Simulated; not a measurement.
# Angle-resolved view of monolayer Sr2CoBr2O2, part 3 of 4

Aim: the bands that angle-resolved photoemission would see on monolayer Sr2CoBr2O2, and the vacuum level.

DFT, LDA+U, plane-wave PAW, default files, scalar-relativistic.

So far. Step 2 (The crystal that the slab is cut from): At this lattice the functional leaves a pressure of -6.0 GPa, which narrows the bands against the functional's own equilibrium. At the Fermi level the DOS is 0.48 states/eV a cell, and on the broadened curves Co 3d holds 70 % of the total there.

**4. Layer-resolved bands, DOS and potential (continued)**

A(k,E), total, spin dn over k along the path and E. Zero: Fermi level.

Ten even steps from '_' (0.0 eV⁻¹) to '@' (9.8 eV⁻¹), each cell a mean:
```
::::----..::==--==----::::::--::::::--..______..==++++::::::
::::::......__::::....::::::..........::----====--::....::::
--::::::..::::..--==..........--------::....______....::----
______............::==------==--::....................______
__________....______....::....________________....__________
..............::::::..............::..::::::::::............
..............____..::......::......::::--::................
______________......__________......________________________
______________________........______________________________
____________________________________________________________
--------::..________________________..............::--------
__________::----::____________......__________......________
................--==**######**==::::::::::::..______........
__________..::::::==::......::==++==--::::::::----..________
..::----==----------==######++====------========--------::..
++******++**++****++--..__..--====++++++++++++****####****++
@@%%##**++++==--::--========--------==--------::::--==**%%@@
________......::::----::::::::------::..____..::::::::______
____________....____________________..::--::--::____________
______......____________________________________......______
......________________________________________________......
____________________________________________________________
```
Columns: k along the path (Å⁻¹) from 0 to 2.61; rows upwards: E (eV) from -7.7 to 4.47.

A(k,E), top over k along the path and E. Zero: Fermi level.

Ten even steps from '0' (0.0 eV⁻¹) to '9' (5.9 eV⁻¹), each cell a mean:
```
224323555433333333410002566322
333221132122222222135566433233
122222235522222454542200112221
000001122355555432222222100000
000000000012222000000000000000
000000000000000000000000000000
000000000000000000000000000000
000000000000000000000000000000
000000000000000000000000000000
000000000000000000000000000000
000000000000000000000000000000
000000000000000000000000000000
000111111122222111000000011000
000000111111111111111111100000
111222234689998654444444321111
566667777421012455444445677765
877654322112222224444333234578
011111111122222111101112222110
000000110000000011122221110000
000000000000000000000000000000
000000000000000000000000000000
000000000000000000000000000000
```
Columns: k along the path (Å⁻¹) from 0 to 2.61; rows upwards: E (eV) from -7.7 to 4.47.

A(k,E), middle over k along the path and E. Zero: Fermi level.

Values in eV⁻¹, 12 rows by 16 columns, each cell a mean:
```
0.7 1.0 0.8 1.2 1.1 0.8 0.8 0.8 0.7 0.7 0.4 0.4 0.7 1.3 1.1 0.7
1.4 1.3 0.9 0.6 0.9 0.9 1.0 0.9 1.0 0.7 0.7 0.6 0.5 0.7 1.3 1.4
0.4 0.3 0.8 1.0 0.4 0.4 0.6 0.5 0.2 0.3 0.8 0.9 1.0 0.9 0.3 0.4
1.2 1.4 1.6 1.5 1.6 1.8 1.6 1.7 1.7 2.1 2.2 2.0 1.6 1.7 1.5 1.2
1.0 1.0 0.3 0.1 0.7 0.9 1.0 1.0 0.9 0.3 0.1 0.1 0.1 0.2 1.0 1.0
2.1 1.8 2.2 0.9 0.1 0.1 0.1 0.1 0.1 0.5 0.9 1.1 1.5 1.8 1.9 2.0
3.6 3.5 2.9 3.6 3.8 3.7 3.7 3.7 3.1 2.7 2.4 2.4 2.3 2.9 3.7 3.6
1.1 1.7 2.6 3.7 4.3 4.3 4.4 4.4 5.0 4.8 4.8 4.9 4.3 2.9 1.6 1.1
2.7 3.1 3.0 3.3 3.0 3.0 3.0 3.4 3.5 3.8 3.4 3.3 3.3 3.0 3.1 2.7
2.9 2.8 2.6 2.5 3.3 4.5 4.7 4.4 3.7 3.0 3.2 2.9 2.5 2.4 2.7 2.9
1.0 1.6 2.3 3.3 2.5 1.5 1.1 1.3 2.1 1.8 1.8 2.0 2.4 2.7 1.7 1.0
2.6 2.1 1.5 0.2 0.1 0.0 0.0 0.0 0.1 0.6 1.0 0.9 0.8 1.0 2.0 2.6
```
Columns: k along the path (Å⁻¹) from 0 to 2.61; rows upwards: E (eV) from -7.7 to 4.47.

Peaks of A(k,E) at the labelled points: for each region the eleven nearest the zero at most, each over 6 % of that point's highest, and the highest may be left out; weight and spread sum the levels within three half widths or 0.3 eV, so near peaks share levels. Peaks of the spectral function, the first 40 of 99 rows:

```
point  weight on  E (eV)  A (1/eV)  weight near the peak  rms spread of levels (eV)
    M      total    -3.8     8.198                     3                      0.072
    M      total   -3.06     6.662                     1                          0
    M      total   -2.48     7.122                     3                      0.112
    M      total   -2.22     10.96                     5                      0.139
    M      total    -2.1     14.48                     4                      0.077
    M      total   -1.16     12.68                     2                          0
    M      total    0.14     6.455                     1                          0
    M      total    1.08     6.501                     1                          0
    M      total    1.46     6.515                     1                          0
    M      total    3.34     12.29                     3                      0.049
    M      total    3.72     13.13                     2                      0.003
    M        top   -4.52     12.85                 4.059                      0.161
    M        top   -4.34     6.901                 3.769                      0.147
    M        top   -4.22     5.337                 3.177                      0.186
    M        top   -4.16     4.914                 2.189                      0.137
    M        top   -3.96     3.251                 1.736                      0.162
    M        top    -3.8     2.918                 0.782                      0.077
    M        top    -2.2     1.946                 0.405                      0.078
    M        top    3.34      4.34                 0.793                      0.023
    M        top    3.72      6.23                 0.962                      0.003
    M        top    4.12      3.07                  0.75                      0.046
    M        top     4.2     3.058                  0.75                      0.046
    M     middle   -3.96     7.979                 1.526                      0.082
    M     middle   -3.82     2.396                 1.436                      0.056
    M     middle   -3.06     6.111                 0.935                          0
    M     middle   -2.48     6.662                 2.347                       0.11
    M     middle   -2.26     8.268                 4.188                      0.148
    M     middle    -2.1     12.76                 3.228                      0.081
    M     middle   -1.16     12.05                 1.906                          0
    M     middle    0.14     6.396                 0.994                          0
    M     middle    1.08     6.253                 0.968                          0
    M     middle    1.46     5.091                 0.781                          0
    M     middle    3.24     6.921                 1.413                      0.046
    Γ      total   -2.64     20.74                     8                      0.113
    Γ      total   -2.58     19.41                     8                      0.113
    Γ      total   -2.44     15.82                     7                      0.093
    Γ      total   -0.12     6.473                     1                          0
    Γ      total    0.68      6.35                     1                          0
    Γ      total    1.24     6.393                     1                          0
    Γ      total    1.88     7.535                     2                      0.063
```

The DOS has structure finer than the step of the table below, so its rows give means over 1 eV, whole bins alone (the curve runs from -20.9 to 4.28 eV). Peaks (eV: height): total -16.8: 12.2, -15.6: 12.5, -4.4: 12.6, -3.9: 10.6; Br 4p -5.6: 1.99, -4.4: 8.13, -3.9: 7.28, -2.6: 1.72; O 2p -5.8: 1.76, -4.4: 2.72, -3.3: 3.01, -2.7: 4.69; Co 3d -5.7: 2.79, -4.6: 1.77, -2.5: 1.76, 1.4: 3.03; Sr 4d* 2.8: 2.58, 3.4: 2.84, 3.9: 3.27.

* holds the states left over by the projection beside any projected weight of its own, shared among the starred shells. DOS against E, zero at the Fermi level; means over each step; 7 of 12 lines; values in states/eV/cell:

```csv
E (eV),total,Br 4p,O 2p,Co 3d,Sr 4d*,Sr 5s,Co 4s
-20,3.0e-5,0,0,0,0,2.2e-6,2.7e-6
-19,2.31,0.00810,0.00605,0.0171,0,0.101,0.135
-18,2.18,0.00865,0.0297,0.0258,0,0.0193,0.0102
-17,8.48,0.0456,0.0803,0.0213,0,0.0993,0.00805
-16,6.20,0.0112,0.00699,0.0283,0,0.120,0.0276
-15,0.829,2.6e-4,6.0e-4,0.00159,0,0.0130,0.00754
-14,0,0,0,0,0,0,0
-13,0,0,0,0,0,0,0
-12,0,0,0,0,0,0,0
-11,0,0,0,0,0,0,0
-10,0,0,0,0,0,0,0
-9,0,0,0,0,0,0,0
-8,0.0118,2.9e-4,0.00570,0.00400,2.8e-5,0,0.00171
-7,1.30,0.0339,0.536,0.597,0.00575,0.00722,0.104
-6,3.68,0.650,1.00,1.67,0.0350,0.0703,0.169
-5,5.81,2.37,1.68,1.26,0.0917,0.215,0.0444
-4,9.92,6.31,1.88,1.27,0.160,0.0827,0.0198
-3,5.93,1.44,3.33,0.875,0.115,0.0431,0.00370
-2,3.25,0.444,1.57,1.11,0.0483,0.0152,0.0162
-1,0.966,0.0244,0.442,0.465,0.0125,0.00319,0.00574
0,0.403,5.5e-4,0.107,0.282,0.00770,2.4e-4,5.8e-4
1,1.99,0.0854,0.110,1.67,0.0317,0.0124,0.0415
2,0.911,0.0252,0.0799,0.390,0.149,0.111,0.0325
3,4.29,0.0576,0.136,0.144,2.00,0.765,0.0682
```

Sums over each group's atoms; a table of it gives point samples, which can step over narrow peaks. The DOS of the group by E, zero at the Fermi level; 7 of 14 lines; values in states/eV:

```csv
E (eV),layer 3: O 2p,layer 3: Co 3d,layer 1: Br 4p,other layers: Br 4p,layer 3: Co 4s,layer 2: Sr 5s,other layers: Sr 5s
-20,0,0,0,0,0,0,0
-19,0.00472,0.0258,0.00375,0.00375,0.210,0.0809,0.0809
-18,0.0122,0.0276,0.00181,0.00181,0.00471,0.00104,0.00104
-17,0.0954,0.0249,0.0317,0.0317,0.00586,0.0605,0.0605
-16,0.00250,0.0141,0.00585,0.00585,0.00991,0.0190,0.0190
-15,0,9.3e-6,0,0,7.1e-5,0,0
-14,0,0,0,0,0,0,0
-13,0,0,0,0,0,0,0
-12,0,0,0,0,0,0,0
-11,0,0,0,0,0,0,0
-10,0,0,0,0,0,0,0
-9,0,0,0,0,0,0,0
-8,0,0,0,0,0,0,0
-7,0.636,0.717,0.0135,0.0135,0.105,0.00180,0.00180
-6,1.10,1.46,0.158,0.158,0.131,0.0242,0.0242
-5,1.49,1.11,0.768,0.768,0.0220,0.102,0.102
-4,1.58,1.17,3.16,3.16,0.0195,0.0462,0.0462
-3,3.07,0.774,0.464,0.464,0.00113,0.0240,0.0240
-2,1.24,1.17,0.137,0.137,0.0145,0.00776,0.00776
-1,0.135,0.153,3.1e-4,3.1e-4,9.2e-5,3.9e-4,3.9e-4
0,0.0493,0.249,3.4e-5,3.4e-5,3.8e-5,2.1e-5,2.1e-5
1,0.126,1.52,0.0106,0.0106,0.00640,0.00679,0.00679
2,0.0555,0.252,0.00409,0.00409,0.0233,0.0387,0.0387
3,0.113,0.0982,0.0314,0.0314,0.0854,0.375,0.375
4,0.0674,0.0152,0.0301,0.0301,0.0599,0.237,0.237
```

Simulated valence spectra by photon energy, shown to 13 eV, since a deeper line would dwarf them at some energies; the 100 % can be that line's tail at the edge; this run's widths, added to any smearing of the DOS itself: Gaussian 0.2 eV, Lorentzian 0.1 eV plus 0.03 an eV of depth. Table of intensity by binding energy, zero at the Fermi level; values in % of the maximum within 13 eV:

```csv
binding energy (eV),21.2 eV,100 eV,1486.7 eV,8047.8 eV,9251.7 eV
-1.0,0.466,0.837,0.517,0.499,0.506
-0.5,0.626,1.19,0.648,0.589,0.595
0.0,1.33,4.30,1.40,0.789,0.784
0.5,3.66,8.28,2.17,1.09,1.07
1.0,4.77,14.4,3.82,1.63,1.59
1.5,19.0,61.2,15.0,5.24,5.07
2.0,24.9,63.7,18.4,9.13,8.97
2.5,57.3,98.6,34.7,23.3,23.1
3.0,52.7,74.6,29.7,22.6,22.4
3.5,74.7,84.3,64.8,60.0,59.9
4.0,94.7,82.5,96.5,96.5,96.5
4.5,94.5,92.3,92.7,90.9,90.9
5.0,45.7,73.1,42.3,36.1,36.2
5.5,38.2,85.4,39.7,31.2,31.4
6.0,23.2,72.4,23.8,13.9,13.9
6.5,12.2,43.9,12.5,6.40,6.41
7.0,10.1,35.2,9.37,4.55,4.57
7.5,3.88,12.7,3.94,2.51,2.54
8.0,1.28,3.47,1.75,1.64,1.67
8.5,0.784,1.96,1.37,1.50,1.55
9.0,0.563,1.37,1.25,1.52,1.57
9.5,0.432,1.07,1.23,1.60,1.66
10.0,0.346,0.893,1.28,1.76,1.83
10.5,0.284,0.790,1.39,1.99,2.07
11.0,0.239,0.735,1.56,2.30,2.40
11.5,-,0.719,1.81,2.74,2.86
12.0,-,0.740,2.16,3.36,3.52
12.5,-,0.805,2.68,4.26,4.47
```

Maxima picked by a test of local sharpness, so broad peaks and shoulders can be missing; peaks within 0.45 eV of a curve's cut are left out. Valence peaks, by row:

| photon energy (eV) | binding energy (eV) | height (% of the maximum within 13 eV) | main shell | its share (%) |
| --- | --- | --- | --- | --- |
| 21.2 | 5.55 | 38.35 | Br 4p | 46.02 |
| 21.2 | 4.4 | 100 | Br 4p | 71.27 |
| 21.2 | 3.95 | 95.27 | Br 4p | 73.46 |
| 21.2 | 2.65 | 63.78 | O 2p | 66.12 |
| 21.2 | 1.5 | 19.43 | O 2p | 66.55 |
| 21.2 | 0.7 | 4.177 | O 2p | 74.63 |
| 100 | 18.55 | 19.64 | O 2s | 69.73 |
| 100 | 16.8 | 29.96 | Sr 4p | 63.53 |
| 100 | 6.85 | 39.14 | Co 3d | 76.33 |
| 100 | 5.7 | 96.15 | Co 3d | 79.54 |
| 100 | 4.55 | 93.26 | Co 3d | 58.72 |
| 100 | 3.7 | 90.58 | Co 3d | 58.77 |
| 100 | 2.55 | 100 | Co 3d | 52.36 |
| 100 | 1.45 | 63.28 | Co 3d | 75.78 |
| 100 | 0.35 | 8.849 | Co 3d | 61.91 |
| 1487 | 18.45 | 56.97 | Sr 4p | 66.09 |
| 1487 | 16.9 | 182.4 | Sr 4p | 89.87 |
| 1487 | 15.7 | 105.4 | Br 4s | 50.18 |
| 1487 | 5.6 | 41.19 | Br 4p | 48.95 |
| 1487 | 4.35 | 100 | Br 4p | 84.52 |
| 1487 | 3.95 | 96.77 | Br 4p | 84.74 |
| 1487 | 2.6 | 35.93 | Br 4p | 54.19 |
| 1487 | 1.5 | 15.35 | Co 3d | 69.49 |
| 8048 | 16.9 | 248.8 | Sr 4p | 86.54 |
| 8048 | 15.65 | 218.4 | Br 4s | 71.29 |
| 8048 | 5.55 | 31.42 | Br 4p | 74.37 |
| 8048 | 4.35 | 100 | Br 4p | 95.51 |
| 8048 | 4 | 96.8 | Br 4p | 95.78 |
| 8048 | 2.65 | 25.19 | Br 4p | 87.75 |
| 9252 | 16.9 | 254 | Sr 4p | 85.72 |
| 9252 | 15.65 | 235.4 | Br 4s | 73.06 |
| 9252 | 5.55 | 31.62 | Br 4p | 73.97 |
| 9252 | 4.35 | 100 | Br 4p | 95.58 |
| 9252 | 4 | 96.78 | Br 4p | 95.87 |
| 9252 | 2.65 | 24.99 | Br 4p | 88.52 |

From the Fermi level. The planar mean, electrostatic potential by z:

z (Å), planar mean, electrostatic potential (eV) and a bar from the least value:
```
        0        4.1 ##############################
        1        4.1 ##############################
        2        4.1 ##############################
        3        4.1 ##############################
        4        4.1 ##############################
        5        4.1 ##############################
        6        3.9 ##############################
        7        0.3 #######################
        8       -8.5 #######
        9      -12.4 
       10       -6.4 ###########
       11       -6.2 ###########
       12      -12.4 
       13       -8.5 #######
       14        0.4 #######################
       15        3.9 ##############################
       16        4.1 ##############################
       17        4.1 ##############################
       18        4.1 ##############################
       19        4.1 ##############################
       20        4.1 ##############################
```

The intensity has structure finer than the step of the table below, so its rows give means over 1 eV, whole bins alone (the curve runs from -20.9 to 1.38 eV). Peaks (eV: height): Br K-beta valence -4.1: 100.0; Br K-beta valence, E along x -4.1: 105; Br K-beta valence, E along y -4.1: 105; Br K-beta valence, E along z -4.2: 89.2; Br L3-N1 -15.6: 99.8.

Shapes are the site's partial DOS without matrix elements, which overweights lines from ligand s bands. The intensity by emission energy less the core level's binding energy, zero at the Fermi level; means over each step; 7 of 10 lines; values in % of the unpolarised maximum:

```csv
emission energy less the core level's binding energy (eV),Br K-beta valence,"Br K-beta valence, E along x","Br K-beta valence, E along y","Br K-beta valence, E along z",Br L3-N1,Co L-alpha,O K
-20,1.04,1.08,1.08,0.970,4.60,0.449,0.123
-19,1.30,1.36,1.36,1.17,8.54,1.14,0.347
-18,1.61,1.72,1.72,1.39,18.8,1.58,0.982
-17,1.89,2.03,2.03,1.59,42.0,1.71,1.56
-16,1.98,2.11,2.11,1.73,85.7,1.61,0.504
-15,2.09,2.16,2.16,1.94,64.4,0.831,0.227
-14,2.36,2.40,2.40,2.29,21.2,0.645,0.179
-13,2.84,2.86,2.86,2.80,9.05,0.727,0.197
-12,3.56,3.56,3.56,3.54,4.94,0.920,0.242
-11,4.64,4.63,4.63,4.66,3.12,1.26,0.323
-10,6.34,6.29,6.29,6.44,2.16,1.91,0.471
-9,9.22,9.09,9.09,9.49,1.61,3.40,0.805
-8,14.6,14.2,14.2,15.3,1.31,9.98,2.60
-7,25.6,24.7,24.7,27.2,1.27,40.7,14.5
-6,47.8,46.9,46.9,49.4,1.65,84.9,28.0
-5,80.8,82.9,82.9,76.6,1.68,84.2,45.4
-4,97.2,102,102,86.6,1.23,77.9,54.5
-3,72.7,74.5,74.5,69.2,0.841,65.0,84.5
-2,41.9,39.6,39.6,46.4,0.644,67.3,48.0
-1,22.7,21.0,21.0,26.0,0.441,31.7,14.2
0,13.1,12.4,12.4,14.5,0.338,7.88,3.34
```

Sums over each group's atoms; left-over states aren't shared out by site. Site centres, by row:

```
       group  element  shell  occupied states  centre of occupied part (eV)  centre up to the window's top (eV)
     layer 1       Br     4s             1.91                        -15.71                              -15.18
     layer 1       Br     4p             5.68                        -4.195                              -4.069
     layer 2       Sr     5s           0.3945                        -10.22                              -1.841
     layer 2       Sr     4p            5.882                        -17.02                              -17.02
     layer 2       Sr     5p           0.1021                        -4.272                              -3.866
     layer 3       Co     4s           0.5534                        -9.955                              -6.521
     layer 3       Co     3d            7.408                        -4.386                              -2.993
     layer 3        O     2s            3.716                        -17.19                              -16.58
     layer 3        O     2p            10.64                        -3.887                               -3.66
other layers       Sr     5s           0.3945                        -10.22                              -1.841
other layers       Sr     4p            5.882                        -17.02                              -17.02
other layers       Sr     5p           0.1021                        -4.272                              -3.866
other layers       Br     4s             1.91                        -15.71                              -15.18
other layers       Br     4p             5.68                        -4.195                              -4.069
```

The spectra weight each projected shell by its atomic cross section (Dirac–Hartree–Slater) and angular factor, for unpolarised light with the analyser at 45° from the beam. Broadening, on top of any smearing of the DOS itself: a Gaussian of 0.2 eV and a Lorentzian of 0.1 eV plus 0.03 times the binding energy (full widths), Fermi edge at 20 K. Each atom is damped by exp[−depth/(λ cos θ)], θ = 30° from the normal, λ from the universal curve. Curves are cut 10 eV under the photon energy, above any shell that the free atom's threshold puts out of reach, or at the lower edge of the window: 11.2 eV at 21.2 eV, 20.9 eV at 100 eV, 20.9 eV at 1486.7 eV, 20.9 eV at 8047.8 eV and 20.9 eV at 9251.7 eV. A star in tables and legends marks shells that hold the states left over by the projection (1.4 % of the filled ones), a stand-in for orbitals that the files don't project on. Dipole terms alone, which is rough above 3 keV; no background, satellites or final-state effects.

How the area divides among the shells (%):

```
 shell  21.2 eV  100 eV  1486.7 eV  8047.8 eV  9251.7 eV
 Br 4s      0.0     2.5       10.4       23.7       25.4
 Br 4p     47.6     4.2       22.9       20.6       20.0
 Sr 4p      0.0     7.0       46.8       48.9       48.0
 Co 3d      8.5    53.8        9.7        0.9        0.7
  O 2s      0.0     7.3        7.4        4.3        4.1
  O 2p     42.0    24.9        1.8        0.2        0.2
Sr 4d*      1.8     0.1        0.3        0.1        0.0
```

Cross sections used, in Mb an electron:

| shell | 21.2 eV | 100 eV | 1486.7 eV | 8047.8 eV | 9251.7 eV |
| --- | --- | --- | --- | --- | --- |
| Br 4s | - | 0.072 | 0.0013 | 3.9e-5 | 2.9e-5 |
| Br 4p | 3.2 | 0.032 | 8.7e-4 | 9.9e-6 | 6.5e-6 |
| Sr 4p | - | 0.056 | 0.0018 | 2.3e-5 | 1.5e-5 |
| Co 3d | 0.70 | 0.79 | 5.2e-4 | 6.0e-7 | 3.3e-7 |
| O 2s | - | 0.26 | 9.4e-4 | 7.3e-6 | 4.8e-6 |
| O 2p | 2.7 | 0.29 | 6.3e-5 | 9.4e-8 | 5.3e-8 |
| Sr 4d* | 2.5 | 0.023 | 2.4e-4 | 5.6e-7 | 3.2e-7 |

Regions along c: top from 11.5 to 17.3 Å, middle from 9.5 to 11.5 Å.

States with weight above 0.08 nearest the zero at M of the zone, within the window kept, -7.4 to 4.6 eV (levels that the program groups as degenerate share a row):

```
E (eV)  weight, total  weight, top  weight, middle  spin
 -3.06           1.00         0.03            0.94    up
 -2.47           1.00         0.02            0.96    up
 -2.27           1.00         0.02            0.96  down
 -2.21           1.00         0.28            0.43    up
 -2.10           2.00         0.08            1.84    up
 -1.17           2.00         0.05            1.91  down
  0.14           1.00         0.00            0.99    up
  1.08           1.00         0.02            0.97  down
  1.46           1.00         0.11            0.78  down
  3.24           1.00         0.00            1.00  down
```

The largest force component on a free atom is 0.084 eV/Å. The relaxation held a dispersion term that this run leaves out, so the two needn't agree; the term doesn't enter the levels. At the Fermi level the DOS is 0.22 states/eV a cell, a small value.

The run (SCF, states at listed k-points, fields at the nuclei and DOS, LDA+U, spin-polarised, Sr2CoBr2O2, 7 atoms, k-mesh 6×6×1, cutoff 420 eV) took 50 s on 4 threads of Intel Xeon Platinum 8488C (Sapphire Rapids), shared host.

(Continued in part 4 of 4.)

[Logs are printed without paths, hosts, clocks, repeated set-up lines and the standing remarks that a program may print on its own settings, such as how far it seeks lower states.]

[Hosts, paths, dates, database ids (printed as entryN), source tags and the programs' standing remarks are cut or masked in the printed files.]

[Maps of the electrostatic potential energy from the program leave out the sawtooth potential of an applied field or a dipole correction, so their vacuum need not be flat; work functions include it.]
